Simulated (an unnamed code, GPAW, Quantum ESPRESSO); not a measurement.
# Bands by layer and vacuum level of monolayer TlF, part 4 of 6

How far below the vacuum do the levels of monolayer TlF lie, and where along the normal do they sit?

unnamed code, Quantum ESPRESSO 7.5 and GPAW 26.7.0; DFT, PBEsol, plane-wave PAW, default files, scalar-relativistic (the session's first sound run).

So far, gap on the k-mesh (eV): step 3 (relaxation, PBEsol) 2.80; step 4 (bands by layer, PBEsol) 2.80; step 5 (with spin–orbit coupling, PBEsol spin-orbit) 2.66; step 6 (the same cell in Quantum ESPRESSO) 2.79.

## Step 8: Projected DOS and spectra

Level of this step: DFT, PBEsol, plane waves, ultrasoft GBRV pseudopotentials, scalar-relativistic (Quantum ESPRESSO).

projwfc.x splits the states by atom and shell, which the spectra need, since each shell has its own cross section.

projwfc.in reads:

```
&projwfc
  prefix = 'pes'
  outdir = './tmp'
  filpdos = 'pes'
  ngauss = 0
  degauss = 0.00882
  DeltaE = 0.05
  Emin = -32.28
  Emax = 9.72
/
```

The run is started by

```console
OMP_NUM_THREADS=1 mpirun -n 8 projwfc.x -in projwfc.in > projwfc.out
```

The program printed:

```text
[banner, memory and clock lines left out]
Program PROJWFC v.7.5 starts

          URL

     ./tmp/pes.save/

     IMPORTANT: XC functional enforced from input :
     Exchange-correlation= PBESOL
                           (   1   4  10   8   0   0   0)
     Any further DFT definition will be discarded
     Please, verify this is what you really want

     Check: negative core charge=   -0.000005

     negative rho (up, down):  5.209E-02 0.000E+00

     Gaussian broadening (read from input): ngauss,degauss=   0    0.008820

     Calling projwave ....
     one sub-group per band group will be used

     linear algebra parallelized on   4 procs

  Problem Sizes
  natomwfc =           13
  nx       =            7
  nbnd     =           18
  nkstot   =           34
  npwx     =          804
  nkb      =           26

     Atomic states used for projection
     (read from pseudopotential files):

     state #   1: atom   1 (Tl ), wfc  1 (l=2 m= 1)
     state #   2: atom   1 (Tl ), wfc  1 (l=2 m= 2)
     state #   3: atom   1 (Tl ), wfc  1 (l=2 m= 3)
     state #   4: atom   1 (Tl ), wfc  1 (l=2 m= 4)
     state #   5: atom   1 (Tl ), wfc  1 (l=2 m= 5)
     state #   6: atom   1 (Tl ), wfc  2 (l=0 m= 1)
     state #   7: atom   1 (Tl ), wfc  3 (l=1 m= 1)
     state #   8: atom   1 (Tl ), wfc  3 (l=1 m= 2)
     state #   9: atom   1 (Tl ), wfc  3 (l=1 m= 3)
     state #  10: atom   2 (F  ), wfc  1 (l=0 m= 1)
     state #  11: atom   2 (F  ), wfc  2 (l=1 m= 1)
     state #  12: atom   2 (F  ), wfc  2 (l=1 m= 2)
     state #  13: atom   2 (F  ), wfc  2 (l=1 m= 3)

 k =   0.0000000000  0.0000000000  0.0000000000
==== e(   1) =   -23.45687 eV ====
     psi = 0.959*[#  10]+0.036*[#   6]+0.004*[#   1]
    |psi|^2 = 0.999
==== e(   2) =   -12.46606 eV ====
     psi = 0.978*[#   1]+0.018*[#   5]+0.003*[#  10]
    |psi|^2 = 1.000
==== e(   3) =   -12.44489 eV ====
     psi = 0.996*[#   4]+0.003*[#   5]
    |psi|^2 = 1.000
==== e(   4) =   -12.38311 eV ====
     psi = 0.529*[#   2]+0.471*[#   3]
    |psi|^2 = 1.000
==== e(   5) =   -12.34693 eV ====
     psi = 0.529*[#   3]+0.471*[#   2]
    |psi|^2 = 1.000
==== e(   6) =   -12.14672 eV ====
     psi = 0.978*[#   5]+0.018*[#   1]+0.003*[#   4]
    |psi|^2 = 1.000
==== e(   7) =    -6.95173 eV ====
     psi = 0.961*[#   6]+0.036*[#  10]
    |psi|^2 = 0.998
==== e(   8) =    -5.49356 eV ====
     psi = 0.488*[#  13]+0.434*[#  12]+0.040*[#   9]+0.036*[#   8]
    |psi|^2 = 0.998
==== e(   9) =    -5.23891 eV ====
     psi = 0.502*[#  12]+0.446*[#  13]+0.025*[#   8]+0.022*[#   9]
    |psi|^2 = 0.996
==== e(  10) =    -5.19625 eV ====
     psi = 0.877*[#  11]+0.118*[#   7]
    |psi|^2 = 0.995
==== e(  11) =    -0.03198 eV ====
     psi = 0.871*[#   7]+0.114*[#  11]
    |psi|^2 = 0.985
==== e(  12) =     1.52094 eV ====

    |psi|^2 = 0.000
==== e(  13) =     2.66099 eV ====
     psi = 0.006*[#   7]+0.004*[#  11]
    |psi|^2 = 0.010
==== e(  14) =     2.77823 eV ====

    |psi|^2 = 0.000
==== e(  15) =     5.57740 eV ====
     psi = 0.002*[#   7]
    |psi|^2 = 0.002
==== e(  16) =     5.81747 eV ====
     psi = 0.493*[#   8]+0.438*[#   9]+0.024*[#  12]+0.022*[#  13]
    |psi|^2 = 0.977
[...]
psi = 0.472*[#   9]+0.419*[#   8]+0.038*[#  13]+0.033*[#  12]
[...]
k =   0.0000000000  0.1252178731  0.0000000000
[...]
psi = 0.947*[#  10]+0.025*[#   6]+0.024*[#   9]+0.004*[#   1]
[...]
psi = 0.885*[#   1]+0.100*[#   4]+0.010*[#   5]+0.003*[#  10]+0.001*[#  13]

[...]
psi = 0.896*[#   4]+0.095*[#   1]+0.009*[#   5]
[...]
psi = 0.671*[#   3]+0.328*[#   2]
[...]
psi = 0.672*[#   2]+0.328*[#   3]
[...]
psi = 0.976*[#   5]+0.015*[#   1]+0.004*[#  12]+0.003*[#   4]
[...]
psi = 0.803*[#   6]+0.153*[#  13]+0.027*[#  10]+0.012*[#   9]+0.003*[#  12]

[...]
psi = 0.881*[#  12]+0.051*[#   8]+0.034*[#  13]+0.014*[#   6]+0.011*[#   9]
          +0.004*[#   5]+0.001*[#  10]
[...]
psi = 0.890*[#  11]+0.104*[#   7]
[...]
psi = 0.748*[#  13]+0.097*[#   6]+0.083*[#   9]+0.056*[#  12]+0.008*[#  10]
          +0.001*[#   8]
[...]
psi = 0.886*[#   7]+0.101*[#  11]
[...]
psi = 0.021*[#   9]+0.001*[#   6]
[...]
psi = 0.005*[#   7]+0.003*[#  11]
[...]
psi = 0.074*[#   9]+0.004*[#   6]+0.003*[#  13]
[...]
psi = 0.687*[#   9]+0.047*[#   6]+0.046*[#   8]+0.045*[#  13]+0.009*[#  10]

[...]
psi = 0.002*[#   7]
[...]
psi = 0.634*[#   8]+0.035*[#  12]+0.018*[#   9]+0.002*[#  13]
[...]
psi = 0.242*[#   8]+0.014*[#  12]+0.014*[#   9]+0.003*[#  13]+0.002*[#   6]

[...]
k =   0.0000000000  0.2504357463  0.0000000000
[...]
psi = 0.929*[#  10]+0.058*[#   9]+0.010*[#   6]+0.002*[#   1]
[...]
psi = 0.818*[#   1]+0.170*[#   4]+0.005*[#  13]+0.004*[#   5]+0.002*[#  10]

[...]
psi = 0.896*[#   3]+0.102*[#   2]+0.001*[#  11]
[...]
psi = 0.898*[#   2]+0.101*[#   3]
[...]
psi = 0.823*[#   4]+0.169*[#   1]+0.004*[#   5]+0.002*[#   6]
[...]
psi = 0.978*[#   5]+0.012*[#  12]+0.007*[#   1]+0.001*[#   4]
[...]
psi = 0.671*[#   6]+0.287*[#  13]+0.019*[#   9]+0.015*[#  10]+0.003*[#   4]
          +0.003*[#  12]
[...]
psi = 0.948*[#  12]+0.031*[#   8]+0.012*[#   5]+0.003*[#  13]
[...]
psi = 0.925*[#  11]+0.067*[#   7]+0.002*[#   3]
[...]
psi = 0.642*[#  13]+0.203*[#   6]+0.126*[#   9]+0.017*[#  10]+0.003*[#   1]

[...]
psi = 0.926*[#   7]+0.066*[#  11]
[...]
psi = 0.197*[#   9]+0.028*[#   6]+0.013*[#  13]+0.008*[#  10]+0.001*[#   8]

[...]
psi = 0.542*[#   9]+0.078*[#   6]+0.039*[#  13]+0.023*[#  10]+0.009*[#   8]

[...]
psi = 0.002*[#   7]
[...]
psi = 0.019*[#   9]+0.004*[#   8]+0.004*[#   6]+0.002*[#  13]+0.001*[#  10]

[...]
psi = 0.002*[#   7]
[...]
psi = 0.931*[#   8]+0.031*[#  12]+0.008*[#   9]+0.002*[#  13]+0.001*[#   6]
          +0.001*[#  10]
[...]
psi = 0.004*[#   9]+0.003*[#   8]
[...]
k =   0.0000000000  0.3756536194  0.0000000000
[...]
+0.002*[#   5]
[...]
+0.001*[#  12]
[...]
+0.001*[#   6]
[...]
+0.016*[#  12]+0.002*[#   4]+0.002*[#   5]
[...]
+0.007*[#   5]+0.003*[#  10]
[...]
+0.005*[#   8]+0.003*[#   5]+0.002*[#   1]
[...]
+0.004*[#  12]
[...]
k =   0.1250000000 -0.1178343949  0.0000000000
[...]
+0.001*[#  10]+0.001*[#   6]
[...]
+0.019*[#   9]+0.003*[#   5]
[...]
+0.008*[#  10]+0.003*[#   5]+0.001*[#   1]
[...]
k =   0.2500000000  0.0147669564  0.0000000000
[...]
+0.003*[#   1]+0.001*[#   9]
[...]
k =   0.2500000000  0.1399848296  0.0000000000
[...]
+0.014*[#  10]+0.004*[#   5]+0.002*[#   4]
[...]
+0.004*[#   6]+0.002*[#   4]
[...]
+0.012*[#  10]+0.008*[#   5]+0.003*[#   1]
[...]
k =   0.2500000000  0.2652027027  0.0000000000
[...]
+0.012*[#  10]+0.009*[#   5]
[...]
+0.009*[#   5]+0.005*[#  10]+0.004*[#   1]
[...]
+0.006*[#   5]+0.005*[#  10]+0.002*[#   4]
[...]
+0.004*[#   5]+0.004*[#   4]+0.002*[#  10]
[...]
+0.007*[#  10]+0.003*[#   4]+0.002*[#   5]
[...]
+0.003*[#   8]+0.002*[#   5]+0.002*[#  10]
[...]
+0.005*[#  10]+0.004*[#   5]+0.003*[#   1]
[...]
+0.009*[#  13]+0.003*[#   5]+0.002*[#   4]
[...]
+0.006*[#   5]+0.003*[#  10]+0.001*[#   4]
[...]
+0.004*[#   9]+0.003*[#   5]+0.002*[#   1]
[...]
+0.008*[#   8]+0.004*[#  10]+0.003*[#   5]+0.002*[#   1]
[...]
+0.005*[#   6]+0.002*[#  10]+0.001*[#   4]
[...]
+0.005*[#   5]+0.005*[#  10]+0.003*[#   4]
[...]
+0.004*[#   6]+0.003*[#   4]+0.002*[#  10]
[...]
+0.004*[#   1]+0.003*[#   5]
[...]
+0.003*[#  10]+0.001*[#   6]
[...]
k =   0.3750000000 -0.3535031848  0.0000000000
[...]
+0.007*[#  10]+0.003*[#   5]
[...]
+0.003*[#   1]+0.001*[#   5]
[...]
k =   0.3750000000 -0.2282853116  0.0000000000
[...]
+0.007*[#  10]+0.003*[#   4]+0.002*[#   5]
[...]
+0.006*[#   5]+0.004*[#  10]+0.001*[#   4]
[...]
+0.003*[#   1]+0.002*[#   5]+0.002*[#  10]
[...]
k =   0.3750000000 -0.1030674385  0.0000000000
[...]
+0.005*[#  10]+0.001*[#   1]
[...]
+0.007*[#   6]+0.004*[#  10]
[...]
k =  -0.5000000000 -0.0295339128  0.0000000000
[...]
psi = 0.003*[#   9]
[...]
k =  -0.5000000000  0.0956839603  0.0000000000
[...]
psi = 0.971*[#   2]+0.027*[#   3]+0.003*[#  11]
[...]
+0.001*[#   9]
[...]
+0.002*[#   1]
[...]
+0.001*[#   8]
[...]
psi = 0.865*[#   8]+0.068*[#  10]+0.046*[#  13]
[...]
psi = 0.996*[#   7]
[...]
psi = 0.133*[#   9]+0.003*[#   6]+0.002*[#  12]
[...]
psi = 0.004*[#  11]
[...]
psi = 0.093*[#   9]+0.002*[#  12]+0.002*[#   6]
[...]
psi = 0.659*[#   9]+0.020*[#  12]+0.010*[#   6]+0.001*[#  10]
[...]
k =  -0.5000000000  0.2209018334  0.0000000000
[...]
psi = 0.943*[#  10]+0.049*[#   8]+0.006*[#   5]
[...]
psi = 0.941*[#   1]+0.046*[#   4]+0.008*[#   5]+0.005*[#  12]
[...]
psi = 0.910*[#   2]+0.089*[#   3]+0.001*[#  11]
[...]
psi = 0.972*[#   5]+0.013*[#  13]+0.008*[#   1]+0.006*[#  10]
[...]
+0.001*[#   9]
[...]
+0.001*[#   8]
[...]
+0.002*[#  12]+0.001*[#   5]
[...]
psi = 0.993*[#   7]
[...]
psi = 0.848*[#   9]+0.089*[#  12]+0.023*[#   6]+0.004*[#   8]+0.002*[#  10]
          +0.001*[#  13]
[...]
psi = 0.003*[#  11]
[...]
psi = 0.001*[#  12]
[...]
k =  -0.5000000000  0.3461197065  0.0000000000
[...]
psi = 0.970*[#  10]+0.017*[#   8]+0.011*[#   5]
[...]
psi = 0.983*[#   1]+0.012*[#   5]+0.003*[#   4]+0.002*[#   6]+0.001*[#  12]

[...]
psi = 0.973*[#   5]+0.011*[#   1]+0.011*[#  10]+0.004*[#  13]+0.001*[#   4]

[...]
psi = 0.475*[#  12]+0.355*[#   6]+0.148*[#   9]+0.018*[#  13]+0.001*[#   4]

[...]
psi = 0.789*[#  13]+0.179*[#   8]+0.017*[#  12]+0.003*[#   5]+0.003*[#  10]
          +0.002*[#   9]+0.001*[#   6]
[...]
psi = 0.630*[#   6]+0.328*[#  12]+0.032*[#   9]+0.003*[#   1]+0.002*[#  13]

[...]
psi = 0.989*[#   7]+0.001*[#  11]
[...]
psi = 0.698*[#   8]+0.152*[#  13]+0.096*[#   9]+0.029*[#  12]+0.011*[#  10]
          +0.003*[#   6]
[...]
psi = 0.712*[#   9]+0.141*[#  12]+0.096*[#   8]+0.026*[#  13]+0.007*[#   6]
          +0.003*[#  10]
[...]
psi = 0.002*[#  11]
[...]
psi = 0.003*[#   7]
[...]
k =  -0.5000000000 -0.5304054054  0.0000000000
[...]
psi = 0.985*[#  10]+0.013*[#   5]
[...]
psi = 0.529*[#   2]+0.470*[#   3]
[...]
psi = 0.529*[#   3]+0.470*[#   2]
[...]
psi = 0.985*[#   1]+0.012*[#   5]+0.002*[#   6]
[...]
psi = 0.971*[#   5]+0.013*[#  10]+0.012*[#   1]+0.003*[#   4]
[...]
psi = 0.997*[#   4]+0.003*[#   5]
[...]
psi = 0.422*[#  13]+0.375*[#  12]+0.107*[#   9]+0.095*[#   8]
[...]
psi = 0.415*[#  12]+0.369*[#  13]+0.113*[#   8]+0.100*[#   9]
[...]
psi = 0.996*[#   6]+0.003*[#   1]
[...]
psi = 0.990*[#  11]+0.001*[#   7]
[...]
==== e(  11) =     2.20570 eV ====
     psi = 0.414*[#   8]+0.368*[#   9]+0.111*[#  12]+0.099*[#  13]
    |psi|^2 = 0.991
==== e(  12) =     2.21078 eV ====
     psi = 0.991*[#   7]+0.001*[#  11]
    |psi|^2 = 0.992
==== e(  13) =     2.87072 eV ====
     psi = 0.418*[#   9]+0.372*[#   8]+0.103*[#  13]+0.092*[#  12]
    |psi|^2 = 0.985
==== e(  14) =     5.71839 eV ====

    |psi|^2 = 0.000
==== e(  15) =     6.29623 eV ====

    |psi|^2 = 0.000
==== e(  16) =     6.30500 eV ====

    |psi|^2 = 0.000
==== e(  17) =     6.56060 eV ====

    |psi|^2 = 0.001
==== e(  18) =     6.86823 eV ====

    |psi|^2 = 0.000

Lowdin Charges:

     Atom #   1: total charge =  12.4348, s =  1.8654,
     Atom #   1: total charge =  12.4348, p =  0.5728, pz=  0.0684, px=  0.2515, py=  0.2529,
     Atom #   1: total charge =  12.4348, d =  9.9967, dz2=  1.9994, dxz=  1.9998, dyz=  1.9998, dx2-y2=  1.9987, dxy=  1.9989,
     Atom #   2: total charge =   7.5265, s =  1.9174,
     Atom #   2: total charge =   7.5265, p =  5.6092, pz=  1.9174, px=  1.8463, py=  1.8456,
     Atom #   2: total charge =   7.5265, d =  0.0000, dz2=  0.0000, dxz=  0.0000, dyz=  0.0000, dx2-y2=  0.0000, dxy=  0.0000,
     Spilling Parameter:   0.0019
```

This step gave:

- gap from the DOS mesh: 2.788 eV
- share of occupied states in no projected shell: 0.0026 of the occupied states in the window

Maxima picked by a test of local sharpness, so broad peaks and shoulders can be missing; peaks within 0.45 eV of a curve's cut are left out. Valence peaks, by row:

```csv
photon energy (eV),binding energy (eV),height (% of the maximum within 13 eV),main shell,its share (%)
21.2,4.647,14.17,F 2p,81
21.2,2.147,100,F 2p,98.57
21.2,0.9473,19.51,F 2p,93.45
21.2,0.5473,19.92,F 2p,93.09
60,9.547,100,Tl 5d,99.71
60,4.647,5.159,F 2p,77.09
60,2.147,34.96,F 2p,97.68
60,0.9473,6.806,F 2p,92.8
60,0.5473,6.916,F 2p,92.9
1487,9.547,100,Tl 5d,99.9
5950,9.547,100,Tl 5d,99.93
5950,4.647,5.198,Tl 6s,75.72
8048,9.547,100,Tl 5d,99.91
8048,4.647,6.667,Tl 6s,80.62
```

Spectra as before, but with a recipe of its own (widths, and in some runs the light), which changes peak heights and what is resolved: Gaussian 0.1 eV, Lorentzian 0.1 eV plus 0.08 times the binding energy, unpolarised light, analyser at 54.7°, emission 0° from the normal, Fermi edge at 20 K; some photon energies differ too.

(Part 4 of 6 ends here.)

[Logs are printed without paths, hosts, clocks, repeated set-up lines and the standing remarks that a program may print on its own settings, such as how far it seeks lower states.]

[Hosts, paths, dates, database ids (printed as entryN), source tags and the programs' standing remarks are cut or masked in the printed files.]

[Maps of the electrostatic potential energy from the unnamed code leave out the sawtooth potential of an applied field or a dipole correction, so their vacuum need not be flat; work functions include it.]
